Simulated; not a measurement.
## NaF (Villiaumite, Fm-3m): phonons and vibrational spectra

Task: relax NaF (Villiaumite, Fm-3m), then find its harmonic phonons.

Calculated with an electronic-structure code; DFT PBEsol, scalar-relativistic, plane waves, PAW.

Most raw output is cut from this account.

The database entry behind the starting cell differs from later determinations by our own check (0.1 to 0.3 % short, probably kX units), so it need not match the best structure at ambient conditions.

## 1. Starting point

Symmetry: Fm-3m, No. 225, cubic system. The conventional cell has a = 4.620 Å, b = 4.620 Å, c = 4.620 Å, α = 90.00°, β = 90.00°, γ = 90.00°. Nearest to Na lie 6 F at 2.31 Å. Nearest to F lie 6 Na at 2.31 Å. Farther neighbours and most contacts between anions are not listed.

## 2. Relaxation

The cell and atoms are relaxed, since residual forces and stress would shift the frequencies.

The input, input.yaml:

```yaml
crystal:
  lattice:
    - [0.0, 2.31, 2.31]
    - [2.31, 0.0, 2.31]
    - [2.31, 2.31, 0.0]
  atoms:
    - { symbol: Na, position: [0.0, 0.0, 0.0] }
    - { symbol: F, position: [0.5, 0.5, 0.5] }
kpoints:
  mp_grid: { grid: [8, 8, 8] }
hamiltonian:
  xc: pbesol
scf:
  occupations: { method: gaussian, width: 0.02 }
output:
  forces: true
  stress: true
  eigenvalues: true
  write_density: true
  write_potential: true
  elf: true
  volumetric_format: npy
relax:
  adjacent_minimum: "off"
  f_tol: 0.005
  max_steps: 80
  cell: { stress_tol: 0.05 }
```

On the command line:

```bash
$ dft run input.yaml --threads 4 --pin off --max-ram 7168MiB --backend cpu --events-out ev --progress --plain --runs-dir out
```

Run time: 0.96 s. Hardware: 4 threads of Arm Neoverse V2, shared host; peak memory 0.27 GiB; 2.8 s of CPU time.

Relaxation path:

```csv
step,energy less that of the first step (eV),largest force component (eV/Å),pressure (GPa),volume (Å³)
1,0.0000,0.0000,0.29,24.65
2,0.0001,0.0000,0.18,24.70
3,0.0003,0.0000,0.00,24.78
4*,-0.0001,0.0000,0.03,24.78
```

Relaxation steps marked * repeat the geometry before them on a plane-wave basis chosen anew for their cell, so energy and pressure can jump there.

Forces are held to the 48 operations that the run works with; a distortion that breaks them can't arise in this run.

```
conventional cell, symmetrised  before  after  change
                         a (Å)   4.620  4.628  +0.2 %
                         b (Å)   4.620  4.628  +0.2 %
                         c (Å)   4.620  4.628  +0.2 %
              volume (Å³/atom)   12.33  12.39  +0.5 %
```

Final coordinates:

```xyz
2
Lattice="0.0000 2.3140 2.3140 2.3140 0.0000 2.3140 2.3140 2.3140 0.0000" Properties=species:S:1:pos:R:3 pbc="T T T"
Na    0.0000    0.0000    0.0000
F     2.3140    2.3140    2.3140
```

Numbers from this step:

- pressure: 0.03470 GPa
- gap on the k-mesh: 6.202 eV
- volume per atom: 12.39 Å³
- direct gap on mesh: 6.202 eV

Valence density in the ac plane of the conventional cell at fractional y = 0.000, with atoms of Na and F within 0.2 Å of it. It is the smooth field of the valence electrons, not physical close to the nuclei.

Ten even steps from '_' (0 e/Å³) to '@' (18 e/Å³), each cell a mean:
```
##--______..--++::______..++
..__________....__________..
____________________________
____________________________
____________________________
::..________--==..________::
**::______..##@@==______..++
++::______..++##--______..--
..__________....__________..
____________________________
____________________________
____________________________
==..________::::..________--
@@==______..++**::______..##
```
Columns run along a (4.6 Å), rows up along c (4.6 Å), edges of the conventional cell, whose origin can differ from the input's. Atoms in or near the plane, at fractional coordinates: Na at (0.00, 0.00), Na at (0.50, 0.50), F at (0.50, 0.00), F at (0.00, 0.50).

Electrostatic potential energy in the ac plane of the conventional cell at fractional y = 0.000, with atoms of Na and F within 0.2 Å of it. With pseudopotentials it is smooth inside the atoms' cores, unlike the true potential.

Values in eV, 14 rows by 14 columns, each cell a mean:
```
-60 -36  -3   5   7 -12 -36 -39 -28   3   6   2 -16 -53
-21  -8   2   6   7   5 -12 -17  -3   8   7   4  -2 -16
  2   3   5   7   8   7   7   7   7   8   7   6   4   2
  6   7   7   7   7   6   5   5   5   6   7   7   7   6
  0   6   7   7   5   2  -3  -5   0   4   6   8   8   3
-32 -17   6   7   3  -8 -36 -45 -22   0   5   7  -3 -28
-41 -32   0   6   2 -21 -60 -61 -45  -5   5   7 -17 -39
-39 -28   3   6   2 -16 -53 -60 -36  -3   5   7 -12 -36
-17  -3   8   7   4  -2 -16 -21  -8   2   6   7   5 -12
  7   7   8   7   6   4   2   2   3   5   7   8   7   7
  5   5   6   7   7   7   6   6   7   7   7   7   6   5
 -5   0   4   6   8   8   3   0   6   7   7   5   2  -3
-45 -22   0   5   7  -3 -28 -32 -17   6   7   3  -8 -36
-61 -45  -5   5   7 -17 -39 -41 -32   0   6   2 -21 -60
```
Columns run along a (4.6 Å; values clipped at the 3rd and 97th percentile), rows up along c (4.6 Å), edges of the conventional cell, whose origin can differ from the input's. Atoms in or near the plane, at fractional coordinates: Na at (0.00, 0.00), Na at (0.50, 0.50), F at (0.50, 0.00), F at (0.00, 0.50).

ELF in the ac plane of the conventional cell at fractional y = 0.000, with atoms of Na and F within 0.2 Å of it. It is the smooth field of the valence electrons, not physical close to the nuclei.

Ten even steps from '_' (0.01) to '@' (0.80), each cell a mean:
```
++##--__**@@@@%%@@@@::..****
**++..__++%%@@@@@@##::__--**
..______::++****++--______..
--::..__________________::::
@@%%++..__..--==::____--##@@
@@@@%%::__++##****::__++@@@@
**@@@@--..**++--**==__**@@%%
%%@@@@::..****++##--__**@@@@
@@@@##::__--****++..__++%%@@
**++--______....______::++**
__________::::--::..________
==::____--##@@@@%%++..__..--
****::__++@@@@@@@@%%::__++##
--**==__**@@%%**@@@@--..**++
```
Columns run along a (4.6 Å), rows up along c (4.6 Å), edges of the conventional cell, whose origin can differ from the input's. Atoms in or near the plane, at fractional coordinates: Na at (0.00, 0.00), Na at (0.50, 0.50), F at (0.50, 0.00), F at (0.00, 0.50).

In this step the volume went from 12.33 to 12.39 Å³/atom.

## 3. Relaxing to small forces for the phonons

Phonons need a cell at rest on their own settings, so the relaxation is repeated with tight tolerances on forces and stress on the k mesh and occupations of the first response run.

The input, input.yaml:

```yaml
crystal:
  lattice:
    - [0.0, 2.3139794874, 2.3139794874]
    - [2.3139794874, 0.0, 2.3139794874]
    - [2.3139794874, 2.3139794874, 0.0]
  atoms:
    - { symbol: Na, position: [0.0, 0.0, 0.0] }
    - { symbol: F, position: [0.5, 0.5, 0.5] }
kpoints:
  mp_grid: { grid: [8, 8, 8] }
hamiltonian:
  xc: pbesol
scf:
  occupations: { method: fixed }
output:
  forces: true
  stress: true
  eigenvalues: true
relax:
  adjacent_minimum: "off"
  f_tol: 0.001
  max_steps: 60
  cell: { stress_tol: 0.01 }
```

The job ended after 0.89 s (4 threads; peak memory 0.27 GiB).

Little changed from the start: no atom moved by 0.005 Å and no cell edge by 0.1 %.

This step gave:

```
pressure           : 0.004910 GPa
gap on the k-mesh  : 6.199 eV
volume per atom    : 12.40 Å³
direct gap on mesh : 6.199 eV
```

The forces vanish by symmetry and the pressure is 0.005 GPa, within the tolerances set. The cell now holds 12.40 Å³/atom.

## 4. Linear response at the zone centre

The zone centre is the only wavevector solved here; it holds the modes that light can see, as far as symmetry allows. The response to a homogeneous field gives the Born charges and the dielectric tensor.

input.yaml, the sections that differ from step 3:

```yaml
crystal:
  lattice:
    - [0.0, 2.3144574993, 2.3144574993]
    - [2.3144574993, 0.0, 2.3144574993]
    - [2.3144574993, 2.3144574993, 0.0]
  atoms:
    - { symbol: Na, position: [0.0, 0.0, 0.0] }
    - { symbol: F, position: [0.5, 0.5, 0.5] }
output:
  eigenvalues: true
phonons:
  method: dfpt
  dielectric: true
  rigid_motions: translations
# kpoints, hamiltonian, scf: as in step 3
# relax: removed
```

It took 1.9 s on 4 threads; peak memory 0.34 GiB; 6.5 s of CPU time.

Numbers from this step:

- sum-rule residual before enforcement: 2.37e-5 eV/Å²
- miss of the charge sum rule: 3.87e-5 e
- point group: m-3m
- highest optical mode at the zone centre (no LO-TO term): 239.4 cm⁻¹
- lowest optical zone-centre mode: 239.4 cm⁻¹
- mean high-frequency dielectric constant: 1.895
- largest Born charge (third of the trace): 1.012 e
- mean static dielectric constant: 5.303
- top of the zone-centre spectrum with the field: 400.6 cm⁻¹

Without the LO-TO term. Patterns of degenerate modes are one choice out of their space. The modes at Γ (shares of kinetic energy by element, %):

```
mode  frequency (cm⁻¹)  symmetry  Na %  F %
   1               0.0  acoustic    55   45
   2               0.0  acoustic    55   45
   3               0.0  acoustic    55   45
   4             239.4       T1u    45   55
   5             239.4       T1u    45   55
   6             239.4       T1u    45   55
```

Displacements in mode 5 (239.4 cm⁻¹), the largest set to 1:
```
Na1  0.00  0.00 -0.83
F2   0.00  0.00  1.00
```

Optical modes at the zone centre, without and with the macroscopic field of the longitudinal modes; each column is sorted by frequency, so a row need not hold one and the same mode. Modes with and without the field, by row:

```csv
rank among optical modes,no field (cm⁻¹),"q along (1, 0, 0) (cm⁻¹)"
1,239.4,239.4
2,239.4,239.4
3,239.4,400.6
```

Born charge (rows field, columns displacement) (e), principal values of the symmetric part by kind of site:

| atom | atoms with these values | low | middle | high | mean |
| --- | --- | --- | --- | --- | --- |
| Na1 | 1 | 1.01 | 1.01 | 1.01 | 1.01 |
| F2 | 1 | -1.01 | -1.01 | -1.01 | -1.01 |

In full for Na1:

```
1.01 0.00 0.00
0.00 1.01 0.00
0.00 0.00 1.01
```

High-frequency dielectric tensor:

```
1.90 0.00 0.00
0.00 1.90 0.00
0.00 0.00 1.90
```

Static dielectric tensor (ions relaxed, fixed cell):

```
5.30 0.00 0.00
0.00 5.30 0.00
0.00 0.00 5.30
```

Transverse modes. Lines of the infrared spectrum (strongest = 100):

| position (cm⁻¹) | label | relative intensity |
| --- | --- | --- |
| 239 | T1u | 100 |

Before it was imposed, the acoustic sum rule was missed by 2.4e-5 eV/Å² and the charge sum rule by 3.9e-5 e. Small misses are needed for a sound result but don't prove that mesh and cutoff are converged. The lowest optical mode is real, 239 cm⁻¹.

## 5. Outcome

| Item | Value |
| --- | --- |
| space group after relaxation (within 0.01 Å) | Fm-3m |
| volume per atom | 12.4 Å³ |
| gap on the k-mesh | 6.20 eV |
| highest optical mode at the zone centre (no LO-TO term) | 239 cm⁻¹ |
| top of the zone-centre spectrum with the field | 401 cm⁻¹ |
| lowest optical zone-centre mode | 239 cm⁻¹ |
| mean high-frequency dielectric constant | 1.90 |
| mean static dielectric constant | 5.30 |
| largest Born charge (third of the trace) | 1.01 e |
| imaginary modes at Γ (the only wavevector solved) | none |

The structure is stable against zone-centre distortions, since no mode there is imaginary; other wavevectors were not solved, so zone-boundary instabilities are untested. Without the field, the optical modes at Γ form one degenerate level at 239 cm⁻¹. No dispersion was computed. With the macroscopic field of the longitudinal modes the top of the zone-centre spectrum lies at 401 cm⁻¹, against 239 cm⁻¹ without it. Lattice motion raises the mean dielectric constant from 1.895 to 5.303. The strongest infrared line is at 239 cm⁻¹. These are harmonic frequencies at zero temperature: anharmonic shifts, linewidths and thermal expansion are left out.

[Logs are printed without paths, hosts, clocks, repeated set-up lines and the standing remarks that a program may print on its own settings, such as how far it seeks lower states.]

[Hosts, paths, dates, database ids (printed as entryN), source tags and the programs' standing remarks are cut or masked in the printed files.]
